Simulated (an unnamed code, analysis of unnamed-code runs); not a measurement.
## How often does O try the jump in SnO2 (P4_2/mnm)?

Aim: the prefactor of a hop in SnO2 (P4_2/mnm) (V_O hop (2.9 Å), charge 0) from the modes of the moving atom at the start and at the top of a path found beforehand. Model: a cell of 72 host atoms with 1 O taken out.

Program: the unnamed code. Level of theory: plane-wave PAW DFT, PBEsol; finite-difference force constants of the moving atom alone. Results are calculated unless marked as measured.

## Step 1: Starting point

The cell holds 71 atoms: 24 Sn and 47 O. Cell: a = 9.537 Å, b = 9.537 Å, c = 9.637 Å, α = 90.0°, β = 90.0°, γ = 90.0°. It derives from SnO2 (space group P4_2/mnm). Nearest the centre at fractional (0.375, 0.472, 0.417): Sn61 at 1.44 Å, O12 at 1.45 Å, O44 at 2.36 Å, Sn7 at 2.58 Å, Sn67 at 2.68 Å, O18 at 2.68 Å, O22 at 2.72 Å, O28 at 2.80 Å.

The cell's shortest repeat is 9.5 Å.

## Step 2: Vibrations of the moving atom at the start point

Harmonic transition-state theory takes the prefactor from the modes at the minimum and at the top. Only the moving atom is displaced, by 0.02 Å, which takes six displaced runs and a reference; the host's atoms are held.

Input file q0.start.modes/input.yaml:

```yaml
crystal:
  lattice:
    - [9.53680188, 0.0, 0.0]
    - [0.0, 9.53680188, 0.0]
    - [0.0, 0.0, 9.63728464]
  atoms:
    - { symbol: Sn, position: [0.24964255, 0.25022055, 0.16658076] }
    - { symbol: Sn, position: [0.00024251, 0.00013423, -6.159e-05] }
    - { symbol: O, position: [0.09642334, 0.40305553, 0.16602338] }
    - { symbol: O, position: [0.40240941, 0.0965756, 0.16758625] }
    - { symbol: O, position: [0.15342885, 0.15277965, -0.00011625] }
    - { symbol: O, position: [0.34770206, 0.34625641, 0.00029868] }
    - { symbol: Sn, position: [0.24853704, 0.24794758, 0.50002184] }
    - { symbol: Sn, position: [-0.00011846, 0.00031893, 0.33288217] }
    - { symbol: O, position: [0.0960197, 0.40197429, 0.49994174] }
    - { symbol: O, position: [0.40264082, 0.09587814, 0.49998187] }
    - { symbol: O, position: [0.15271828, 0.15234044, 0.33295418] }
    - { symbol: O, position: [0.34407621, 0.34824558, 0.33486901] }
    - { symbol: Sn, position: [0.24984467, 0.25058177, 0.83360839] }
    - { symbol: Sn, position: [-4.66e-06, 0.00051052, 0.66703081] }
    - { symbol: O, position: [0.09646901, 0.40322659, 0.8340078] }
    - { symbol: O, position: [0.40299501, 0.09734181, 0.83241063] }
    - { symbol: O, position: [0.15292932, 0.1523736, 0.66716575] }
    - { symbol: O, position: [0.34387426, 0.34897088, 0.66514882] }
    - { symbol: Sn, position: [0.2504708, 0.75005825, 0.16597631] }
    - { symbol: Sn, position: [-0.00078643, 0.50079874, -2.913e-05] }
    - { symbol: O, position: [0.09747111, 0.90294917, 0.16724927] }
    - { symbol: O, position: [0.40333736, 0.59802346, 0.16506808] }
    - { symbol: O, position: [0.15221676, 0.65370387, 5.366e-05] }
    - { symbol: O, position: [0.34658122, 0.84815371, -8.936e-05] }
    - { symbol: Sn, position: [0.24977586, 0.75058219, 0.49997599] }
    - { symbol: Sn, position: [-4.662e-05, 0.49913205, 0.33324467] }
    - { symbol: O, position: [0.09777028, 0.90256754, 0.49997652] }
    - { symbol: O, position: [0.15704548, 0.6495102, 0.33373504] }
    - { symbol: O, position: [0.35153731, 0.84270126, 0.33409787] }
    - { symbol: Sn, position: [0.25023872, 0.74989742, 0.83399357] }
    - { symbol: Sn, position: [-9.876e-05, 0.49898419, 0.66662413] }
    - { symbol: O, position: [0.09739491, 0.90288323, 0.83268882] }
    - { symbol: O, position: [0.40230429, 0.59708381, 0.83488684] }
    - { symbol: O, position: [0.15762739, 0.64880056, 0.66585893] }
    - { symbol: O, position: [0.35079615, 0.84332724, 0.66622162] }
    - { symbol: Sn, position: [0.74945119, 0.25100795, 0.16665329] }
    - { symbol: Sn, position: [0.49952126, 0.00113404, -7.249e-05] }
    - { symbol: O, position: [0.59581545, 0.40462854, 0.16926789] }
    - { symbol: O, position: [0.90303577, 0.09742898, 0.16613365] }
    - { symbol: O, position: [0.65145319, 0.15543117, -2.247e-05] }
    - { symbol: O, position: [0.84489198, 0.34888688, -0.0001094] }
    - { symbol: Sn, position: [0.75097439, 0.24934824, 0.49993126] }
    - { symbol: Sn, position: [0.50135254, 0.00042741, 0.33329332] }
    - { symbol: O, position: [0.59713618, 0.40322867, 0.49990421] }
    - { symbol: O, position: [0.9037857, 0.09658202, 0.49992512] }
    - { symbol: O, position: [0.65363936, 0.15313759, 0.3329463] }
    - { symbol: O, position: [0.84692867, 0.34697382, 0.33316144] }
    - { symbol: Sn, position: [0.74927123, 0.25096099, 0.83320918] }
    - { symbol: Sn, position: [0.50119308, 0.00041169, 0.66667464] }
    - { symbol: O, position: [0.5956749, 0.40459669, 0.83050318] }
    - { symbol: O, position: [0.90292633, 0.09738505, 0.83372997] }
    - { symbol: O, position: [0.65339381, 0.15337814, 0.66672591] }
    - { symbol: O, position: [0.84715788, 0.34671701, 0.66691392] }
    - { symbol: Sn, position: [0.7497784, 0.75051616, 0.16625644] }
    - { symbol: Sn, position: [0.50112744, 0.49919905, -0.00010043] }
    - { symbol: O, position: [0.59710742, 0.90389702, 0.16589406] }
    - { symbol: O, position: [0.90304188, 0.59734697, 0.16750208] }
    - { symbol: O, position: [0.6541262, 0.65261613, -0.0003853] }
    - { symbol: O, position: [0.84755342, 0.84697916, -1.448e-05] }
    - { symbol: Sn, position: [0.75242473, 0.75182218, 0.49988603] }
    - { symbol: Sn, position: [0.49785348, 0.50226911, 0.33486385] }
    - { symbol: O, position: [0.5983227, 0.90429335, 0.49997533] }
    - { symbol: O, position: [0.90452833, 0.5977201, 0.49991608] }
    - { symbol: O, position: [0.65135508, 0.65651758, 0.33474915] }
    - { symbol: O, position: [0.8479615, 0.8474106, 0.33271996] }
    - { symbol: Sn, position: [0.7501226, 0.75070827, 0.83333177] }
    - { symbol: Sn, position: [0.4978806, 0.50273116, 0.66486729] }
    - { symbol: O, position: [0.59721976, 0.90387435, 0.83385824] }
    - { symbol: O, position: [0.9037687, 0.59794756, 0.83233398] }
    - { symbol: O, position: [0.65218128, 0.65629002, 0.66504887] }
    - { symbol: O, position: [0.84802222, 0.84766188, 0.66695671] }
  symmetry: { detect: false }
basis:
  ecutwfc: 420
  xc_grid: 2
hamiltonian:
  xc: pbesol
kpoints:
  mp_grid: { grid: [1, 1, 1], shift: [0.25, 0.25, 0.25] }
scf:
  occupations: { method: fixed }
  max_iter: 150
phonons:
  supercell: [1, 1, 1]
  displaced_sites: [11]
  amplitude: 0.02
```

Run with:

```console
$ dft run input.yaml --threads 4 --pin off --max-ram 14131MiB --backend cpu --events-out ev --progress --plain --runs-dir out
```

Numbers of over 12 decimals in the logs are rounded to 6 here.

Output:

```text
[... repeated set-up lines and file paths are left out, and long positions are rounded to six places ...]
Engine: dft, aarch64-unknown-linux-gnu
Pseudopotentials: kind: paw
Pseudopotential: Sn, paw, valence charge 14, recommended cutoff 420 eV (normal), Sn.paw
Pseudopotential: O, paw, valence charge 6, recommended cutoff 420 eV (normal), O.paw
Functional definition: PBEsol
  exchange = pbesol_x
  correlation = pbesol_c
Crystal: 71 atoms, lattice volume = 876.517 Å³
Basis set: ecut = 420 eV, 17113 PW (Γ), exchange–correlation on 128×128×144 points (8 copies of the dense FFT grid, shifted against one another)
Bands: 380, of which v1, the nominal top of the filled ones, is band 309 counted from 1 (308 counted from 0)
Symmetry: 1 space group operations
k-points: 1
Non-local potential: Sn, projectors of the file, l = 0: 2, l = 1: 2, l = 2: 2, l = 3: 2
Non-local potential: O, projectors of the file, l = 0: 2, l = 1: 2, l = 2: 1
PAW form: soft (Blöchl's): semilocal exchange-correlation on the pseudo side does not see the compensation charge
PAW frozen core: Sn, regenerated for the run's functional, and the local potential with it (the file was generated under x = pbe(κ = 0.804, μ = 0.219515), c = pbe(β = 0.066725))
PAW frozen core: O, regenerated for the run's functional, and the local potential with it (the file was generated under x = pbe(κ = 0.804, μ = 0.219515), c = pbe(β = 0.066725))
PAW one-centre angular grid: Sn, 590 points (default); XC on 64 Gauss nodes
PAW one-centre angular grid: O, 110 points (default); XC on 64 Gauss nodes
Initial density: superposition of atomic densities (neutral atoms: chi_scale 0, normalization atom), corrected by the library's trained network
Initial wavefunctions: pseudopotential atomic-orbital guess
Functional: x = pbesol(κ = 0.804, μ = 0.123457), c = pbesol(β = 0.046)
SCF iter   1: F=—  HF=-169155.081473 eV  |F-HF|=—  |Δ(HF+E_count)|=         —  Δρ=1.64e-2  dr2=2.01e0  ethr=1.77e-3  ⟨swp⟩=4.0  Hψ=1368  notcnv=0  defer=68
preconditioner: auto → Resta (q_TF=auto, 2.574 Å⁻¹)  ε∞=3.6  [insulator: Δε(μ)=1.478 eV  Ē_g=19.272 eV  n_scr=250 (ndim 8)  ℏωp=31.2 eV  f_vac=0.029  ε∞_Penn≈3.6]
SCF iter   2: F=—  HF=-169154.541831 eV  |F-HF|=—  |Δ(HF+E_count)|=   5.40e-1  Δρ=3.03e-3  dr2=3.69e-2  ethr=3.25e-4  ⟨swp⟩=2.0  Hψ=561  notcnv=0  defer=69
SCF iter   3: F=—  HF=-169154.536946 eV  |F-HF|=—  |Δ(HF+E_count)|=   4.88e-3  Δρ=1.36e-3  dr2=9.63e-3  ethr=5.98e-6  ⟨swp⟩=2.0  Hψ=627  notcnv=0  defer=69
SCF iter   4: F=—  HF=-169154.537133 eV  |F-HF|=—  |Δ(HF+E_count)|=   1.87e-4  Δρ=5.49e-4  dr2=2.06e-3  ethr=1.56e-6  ⟨swp⟩=2.0  Hψ=380  notcnv=0  defer=69
SCF iter   5: F=—  HF=-169154.537130 eV  |F-HF|=—  |Δ(HF+E_count)|=   3.23e-6  Δρ=2.22e-4  dr2=4.23e-4  ethr=3.34e-7  ⟨swp⟩=2.0  Hψ=499  notcnv=0  defer=68
SCF iter   6: F=—  HF=-169154.537083 eV  |F-HF|=—  |Δ(HF+E_count)|=   4.65e-5  Δρ=4.88e-5  dr2=1.71e-5  ethr=6.85e-8  ⟨swp⟩=2.0  Hψ=453  notcnv=0  defer=64
SCF iter   7: F=—  HF=-169154.538143 eV  |F-HF|=—  |Δ(HF+E_count)|=   1.06e-3  Δρ=2.96e-5  dr2=6.58e-6  ethr=2.77e-9  ⟨swp⟩=2.0  Hψ=505  notcnv=0  defer=64
SCF iter   8: F=—  HF=-169154.538143 eV  |F-HF|=—  |Δ(HF+E_count)|=   7.75e-7  Δρ=5.67e-6  dr2=2.89e-7  ethr=1.06e-9  ⟨swp⟩=2.0  Hψ=493  notcnv=0  defer=64
SCF iter   9: F=—  HF=-169154.538143 eV  |F-HF|=—  |Δ(HF+E_count)|=   9.24e-8  Δρ=2.50e-6  dr2=5.35e-8  ethr=4.68e-11  ⟨swp⟩=2.0  Hψ=498  notcnv=0  defer=64
SCF iter  10: F=—  HF=-169154.538143 eV  |F-HF|=—  |Δ(HF+E_count)|=   5.79e-9  Δρ=1.82e-6  dr2=2.60e-8  ethr=8.66e-12  ⟨swp⟩=2.0  Hψ=623  notcnv=0  defer=64
[...]
SCF 1 converged in 12 iterations: F = -169154.538143 eV  dr2 = 2.29e-10
  greatest PAW one-centre occupation: 0.997 electrons in one spin orbital (limit 2), on the Sn atom at site 13 (counted from 0), in its partial waves of l = 2
Initial density: handed on by an earlier stage of this run
Initial wavefunctions: those handed on with the density
[...]
SCF 2 converged in 10 iterations: F = -169154.535663 eV  dr2 = 4.53e-11
[...]
SCF 3 converged in 7 iterations: F = -169154.535743 eV  dr2 = 1.67e-11
[...]
SCF 4 converged in 10 iterations: F = -169154.535748 eV  dr2 = 4.13e-11
[...]
SCF 5 converged in 7 iterations: F = -169154.535866 eV  dr2 = 1.99e-11
[...]
SCF iter   8: F=—  HF=-169154.535202 eV  |F-HF|=—  |Δ(HF+E_count)|=   2.62e-9  Δρ=4.60e-7  dr2=1.61e-9  ethr=1.00e-12  ⟨swp⟩=2.0  Hψ=481  notcnv=0  defer=64
SCF iter   9: F=-169154.535202 eV  HF=-169154.535202 eV  |F-HF|=2.91e-11  |Δ(HF+E_count)|=  1.46e-10  Δρ=8.74e-8  dr2=4.99e-11  ethr=1.00e-12  ⟨swp⟩=4.0  Hψ=1319  notcnv=0
SCF 6 converged in 9 iterations: F = -169154.535202 eV  dr2 = 4.99e-11
iter 1 solved again at ethr=8.88e-10 eV; its pass at ethr=3.10e-3 eV (dr2=5.49e-6 eV) is discarded
SCF iter   1: F=—  HF=-169154.535735 eV  |F-HF|=—  |Δ(HF+E_count)|=         —  Δρ=5.56e-5  dr2=3.29e-6  ethr=8.88e-10  ⟨swp⟩=3.0  Hψ=1394  notcnv=0  defer=64
SCF iter   2: F=—  HF=-169154.535335 eV  |F-HF|=—  |Δ(HF+E_count)|=   4.00e-4  Δρ=2.78e-5  dr2=7.88e-7  ethr=5.32e-10  ⟨swp⟩=2.0  Hψ=499  notcnv=0  defer=64
SCF iter   3: F=—  HF=-169154.535335 eV  |F-HF|=—  |Δ(HF+E_count)|=   1.99e-7  Δρ=9.82e-6  dr2=2.19e-7  ethr=1.28e-10  ⟨swp⟩=2.0  Hψ=499  notcnv=0  defer=64
SCF iter   4: F=—  HF=-169154.535335 eV  |F-HF|=—  |Δ(HF+E_count)|=   3.06e-9  Δρ=9.39e-7  dr2=4.74e-9  ethr=3.55e-11  ⟨swp⟩=2.0  Hψ=499  notcnv=0  defer=64
SCF iter   5: F=—  HF=-169154.535335 eV  |F-HF|=—  |Δ(HF+E_count)|=  6.11e-10  Δρ=5.25e-7  dr2=1.99e-9  ethr=1.00e-12  ⟨swp⟩=2.0  Hψ=619  notcnv=0  defer=64
SCF iter   6: F=—  HF=-169154.535335 eV  |F-HF|=—  |Δ(HF+E_count)|=  1.75e-10  Δρ=1.67e-7  dr2=2.01e-10  ethr=1.00e-12  ⟨swp⟩=2.0  Hψ=428  notcnv=0  defer=64
SCF iter   7: F=-169154.535335 eV  HF=-169154.535335 eV  |F-HF|=0.00e0  |Δ(HF+E_count)|=    0.00e0  Δρ=5.79e-8  dr2=2.39e-11  ethr=1.00e-12  ⟨swp⟩=4.0  Hψ=1144  notcnv=0
SCF 7 converged in 7 iterations: F = -169154.535335 eV  dr2 = 2.39e-11
SCF converged after 12 iterations
Free energy (F): -169154.538143 eV
Harris-Foulkes:  -169154.538143 eV  (|F-HF|=2.91e-11)
Internal energy: -169154.538143 eV  (E = F + TS)
E sigma→0 (E₀):  -169154.538143 eV
Fermi energy:    10.007764 eV
--- Per-component energies (eV) ---
  E_band       = -1686.667378
  E_kinetic    = 12775.984734
  E_local      = -34885.016968  (includes V_loc(G=0)·N_el)
  E_nonlocal   = 1617.026803
  E_hartree    = 18030.348511
  E_xc         = -12453.418798
  E_vxc        = -6648.711860  (∫ρ·V_xc dr)
  E_paw        = -104994.632984  (= ΣΔE_a)
  E_vpaw       = -10606.763898  (= ΣTr[D̂ρ^β])
  E_aug_tail   = 0.116290  (compensation charges beyond the density's cutoff)
  E_ewald      = -49253.440416
  E_core_change = 8.494686  (= ΣΔE_core)
  E_smearing   = -0.000000  (= −TS)
  E_closure    = -0.000000  (closes the sum)
  Σ components = -169154.538143   (vs F -169154.538143, Δ=0.00e0)
--- Forces (eV/Å), atoms counted from 1 ---
  atom   1  Sn     0.00302238    -0.00072403    -0.00196284
  atom   2  Sn     0.00084496    -0.00108092     0.00068709
  [... 4 atoms left out ...]
  atom   7  Sn    -0.00023399     0.00058194     0.00349562
  [... 1 atom left out ...]
  atom   9  O     -0.00064396     0.00134505    -0.00163733
  [... 2 atoms left out ...]
  atom  12  O     -0.00129541    -0.00247285    -0.00334521
  [... 5 atoms left out ...]
  atom  18  O     -0.00187954    -0.00171035     0.00186167
  [... 3 atoms left out ...]
  atom  22  O      0.00030001    -0.00013710    -0.00430569
  [... 2 atoms left out ...]
  atom  25  Sn    -0.01576479     0.01276089     0.00293755
  [... 2 atoms left out ...]
  atom  28  O      0.00518595    -0.00336093     0.00311745
  [... 15 atoms left out ...]
  atom  44  O      0.00631414    -0.00676745     0.00328781
  [... 16 atoms left out ...]
  atom  61  Sn    -0.00570754     0.00822770     0.00259110
  [... 5 atoms left out ...]
  atom  67  Sn    -0.00014424     0.00175565     0.00028103
  [... 4 atoms left out ...]
  max |Σ_I F_I| component: 1.40e-6 eV/Å
--- Band table (eV) ---
  k-point 0: bands = ["-11.9276", "-11.8862", "-11.8787", "-11.8617", [... 372 left out ...] "19.5978", "19.6558", "19.7283", "19.7857"]
--- Phonons: 6 displaced members + reference (amplitude 0.02 Å, Σ member SCF iterations 50) ---
  symmetry images taken by strict's conditions (phonons.symmetry_images: auto; settled by no image being taken that strict refuses)
  force constants formed among 1 of 71 sites (O 11); the other 70 at rest. The modes move the named sites alone.
  the frequencies, the zero-point energy and the sums are of the block with the acoustic sum rule laid on its rows. Row sums over every site: 2.5e-5 eV/Å² at the most
  transpose residual: 1.8e-4 eV/Å²
  largest component of a force at the reference: 3.3e-3 eV/Å on a named site, 1.6e-2 eV/Å on a site at rest
  frequencies among the named sites at Γ of the cell (cm⁻¹): 244.23 492.10 590.24
  unstable modes among the named sites: 0
  frequencies as built, with no sum rule (cm⁻¹): 244.23 492.10 590.24
  zero-point energy: 0.082237 eV/cell   skipped modes (ω ≤ 0): 0
  not written: the harmonic force-constant file, the file of eigenvectors (these modes' are written with the force constants), the density of states and the dispersion, which are of every site
```

Run time: 2.6 min. Hardware: 4 threads of Arm Neoverse V1, shared host; peak memory 1.9 GiB; 10 min of CPU time.

The column dr2 measures how far the density is from self-consistency, as an energy; F and HF (Harris–Foulkes) agree once it is small.

Read from the output:

| Item | Value |
| --- | --- |
| free energy | -169154.5381 eV |
| frequencies of moving atom | 244.2, 492.1, 590.2 cm⁻¹ (negative: imaginary) |

The three modes are 244, 492 and 590 cm⁻¹: all real, a minimum for this atom with the others held.

(Continued in part 2 of 2.)

[Logs are printed without paths, hosts, clocks, repeated set-up lines and the standing remarks that a program may print on its own settings, such as how far it seeks lower states.]

[Hosts, paths, dates, database ids (printed as entryN), source tags and the programs' standing remarks are cut or masked in the printed files.]
